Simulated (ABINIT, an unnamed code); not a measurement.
# HgS (Cinnabar): one start, several treatments of the self-energy, part 2 of 2

Wanted: the gap of HgS (Cinnabar) under several approximations.

ABINIT 10.8.3; PBE and many-body steps on it, plane waves. Known limits of the many-body steps: not at the basis limit; no spin-orbit coupling; coarse k mesh.

So far. Step 5 (G0W0, Engel-Farid plasmon pole): Against G0W0 in ABINIT (3×3×2 mesh, 211 bands, screening to 141.5 eV, Godby-Needs plasmon pole), the gap moves by +0.024 eV. Step 6 (G0W0, von der Linden-Horsch plasmon pole): Against G0W0 in ABINIT (3×3×2 mesh, 211 bands, screening to 141.5 eV, Godby-Needs plasmon pole), the gap moves by +0.112 eV.

### Step 7. One-shot COHSEX

This step: one-shot COHSEX on PBE, plane waves, norm-conserving pseudopotentials.

Input file run.abi:

```
acell 3*1.0 Angstrom
rprim 
  4.145000000008 -0.000000000002 0.000000000000
  -2.072500000002 3.589675298694 0.000000000000
  0.000000000000 0.000000000000 9.496000000000
ntypat 2
znucl 80 16
natom 6
typat 1 1 1 2 2 2
xred 
  0.719800000000 0.000000000000 0.666666666667
  0.000000000000 0.719800000000 0.333333333333
  0.280200000000 0.280200000000 0.000000000000
  0.488900000000 0.000000000000 0.166666666667
  0.000000000000 0.488900000000 0.833333333333
  0.511100000000 0.511100000000 0.500000000000
pp_dirpath "pseudos"
pseudos "Hg.upf, S.upf"
ecut 29
ngkpt 3 3 2
nshiftk 1
shiftk 0 0 0
kptopt 1
chksymbreak 0
istwfk *1
occopt 1
irdwfk 1
optdriver 4
nband 211
gwcalctyp 7
ecutsigx 29
symsigma 1
nkptgw 1
kptgw 
  0.0000000000 0.0000000000 0.0000000000
bdgw 
  38 42
ecuteps 5.2
irdscr 1
indata_prefix "in"
outdata_prefix "out"
tmpdata_prefix "tmp"
```

Started as:

```console
$ OMP_NUM_THREADS=1 mpirun -n 8 abinit run.abi > log
```

Numbers of over 12 decimals in the logs are rounded to 6 here.

The log of the run:

```text
.Version 10.8.3 of ABINIT. v10.8.2 released Aug 2026.

 Symmetries : space group P3_2 2 1 (#154); Bravais hP (primitive hexag.)
[... echo of the input left out ...]
== DATASET  1 ==================================================================
-   mpi_nproc: 8, omp_nthreads: 1 (-1 if OMP is not activated)

--- !DatasetInfo
iteration_state: {dtset: 1, }
dimensions: {natom: 6, nkpt: 6, mband: 211, nsppol: 1, nspinor: 1, nspden: 1, mpw: 7195, }
cutoff_energies: {ecut:  29.0, pawecutdg:  -1.0, }
[...]
40   6.969 -14.971 -11.802  -4.376   1.000   0.000 -16.178  -1.207   5.762
       41   8.914 -11.785  -7.668  -5.170   1.000   0.000 -12.838  -1.053   7.861
       42   8.914 -11.785  -7.668  -5.170   1.000   0.000 -12.838  -1.053   7.861

== END DATASET(S) ==============================================================
================================================================================

 -outvars: echo values of variables after computation  --------
           etotal      0.0000000000E+00
            nband         211
             nkpt           6
          spgroup         154
 [... the other variables as echoed above ...]

 Calculation completed.
```

On 8 MPI ranks of Arm Neoverse V2, shared host.

Numbers from this step:

```yaml
quasiparticle_gap_on_the_points_computed: 2.701 eV
starting_gap_on_the_mesh: 1.441 eV
k_of_the_valence_top: 0, 0, 0
k_of_the_conduction_bottom: 0, 0, 0
least_direct_quasiparticle_gap_on_the_computed_points: 2.701 eV
```

Against G0W0 in ABINIT (3×3×2 mesh, 211 bands, screening to 141.5 eV, Godby-Needs plasmon pole), the gap moves by +0.397 eV.

### Step 8. One-shot Hartree-Fock

This step: one-shot Hartree-Fock on PBE, plane waves, norm-conserving pseudopotentials.

Edit run.abi of step 7 so:

```diff
@@ -28,4 +28,4 @@
 optdriver 4
-nband 211
-gwcalctyp 7
+nband 43
+gwcalctyp 5
 ecutsigx 29
@@ -37,4 +37,4 @@
   38 42
-ecuteps 5.2
-irdscr 1
+ixc_sigma 40
+fftgw 31
 indata_prefix "in"
```

The log of the run:

```text
.Version 10.8.3 of ABINIT. v10.8.2 released Aug 2026.

 Symmetries : space group P3_2 2 1 (#154); Bravais hP (primitive hexag.)
[... echo of the input left out ...]
== DATASET  1 ==================================================================
-   mpi_nproc: 8, omp_nthreads: 1 (-1 if OMP is not activated)

--- !DatasetInfo
iteration_state: {dtset: 1, }
dimensions: {natom: 6, nkpt: 6, mband: 43, nsppol: 1, nspinor: 1, nspden: 1, mpw: 7195, }
cutoff_energies: {ecut:  29.0, pawecutdg:  -1.0, }
[...]
40   6.969 -14.971 -11.802   0.000   1.000   0.000 -11.802   3.169  10.138
       41   8.914 -11.785  -7.668   0.000   1.000   0.000  -7.668   4.117  13.031
       42   8.914 -11.785  -7.668   0.000   1.000   0.000  -7.668   4.117  13.031

== END DATASET(S) ==============================================================
================================================================================

 -outvars: echo values of variables after computation  --------
           etotal      0.0000000000E+00
            nband          43
             nkpt           6
          spgroup         154
 [... the other variables as echoed above ...]

 Calculation completed.
```

Hardware: 8 MPI ranks.

This step gave:

- quasiparticle gap on the points computed: 7.212 eV
- starting gap on the mesh: 1.441 eV
- k of the valence top: 0, 0, 0
- k of the conduction bottom: 0, 0, 0
- least direct quasiparticle gap on the computed points: 7.212 eV

Against G0W0 in ABINIT (3×3×2 mesh, 211 bands, screening to 141.5 eV, Godby-Needs plasmon pole), the gap moves by +4.908 eV.

### Step 9. Side by side

```csv
run,mesh,bands,screening cutoff (eV),DFT gap (eV),gap on the mesh (eV),direct (eV),ε∞ used
"G0W0, Godby-Needs plasmon pole",3×3×2,211,141.5,1.441,2.304,2.304,8.52
"G0W0, Engel-Farid plasmon pole",3×3×2,211,141.5,1.441,2.328,2.328,8.52
"G0W0, von der Linden-Horsch plasmon pole",3×3×2,211,141.5,1.441,2.416,2.416,8.52
one-shot COHSEX,3×3×2,211,141.5,1.441,2.701,2.701,8.52
one-shot Hartree-Fock,3×3×2,-,-,1.441,7.212,7.212,-
```

### Step 10. Summary of results

| Quantity | Value |
| --- | --- |
| G0W0, Godby-Needs plasmon pole | 2.304 eV |
| G0W0, Engel-Farid plasmon pole | 2.328 eV |
| G0W0, von der Linden-Horsch plasmon pole | 2.416 eV |
| one-shot COHSEX | 2.701 eV |
| one-shot Hartree-Fock | 7.212 eV |
| known limits | not at the basis limit; no spin-orbit coupling; coarse k mesh |

**Reading.** G0W0, Engel-Farid plasmon pole: +0.024 eV against G0W0, Godby-Needs plasmon pole. G0W0, von der Linden-Horsch plasmon pole: +0.112 eV against G0W0, Godby-Needs plasmon pole. One-shot COHSEX: +0.397 eV against G0W0, Godby-Needs plasmon pole. One-shot Hartree-Fock: +4.908 eV against G0W0, Godby-Needs plasmon pole. Bare exchange alone opens the gap to 7.21 eV; against G0W0, correlation takes back 4.91 eV. Static COHSEX lies above G0W0: it lacks the factor Z and overstates the Coulomb hole of the filled states. Bands and cutoff are finite, so the gap is not at the basis limit. The miss can reach some tenths of an eV and take either sign; the mesh is an error of its own. In the G0W0 runs levels were corrected at 1 k point alone, so a gap called «on the mesh» is the least over those, and an edge elsewhere would be missed. The 3×3×2 mesh is coarse for this cell, which bears on the long-range parts of exchange and screening. The many-body steps are scalar-relativistic: spin-orbit coupling is not in them.

[Paths, hosts, dates, memory and timing lines, banners, echoed tables and standing remarks are left out of the program output.]

[Logs are printed without paths, hosts, clocks, repeated set-up lines and the standing remarks that a program may print on its own settings, such as how far it seeks lower states.]

[Runs of the session that timed out or met a known fault of the program may be left out.]

[Hosts, paths, dates, database ids (printed as entryN), source tags and the programs' standing remarks are cut or masked in the printed files.]

[G0W0 gaps are taken among the corrected bands and points alone; a level outside them can change the order at an edge.]

[Where the unnamed code stands beside ABINIT at settings called matched, ABINIT's density can come from a denser mesh and the files from another edition; pairs whose starting gaps differed by over 0.03 eV were left out, so agreement reads better than it is.]
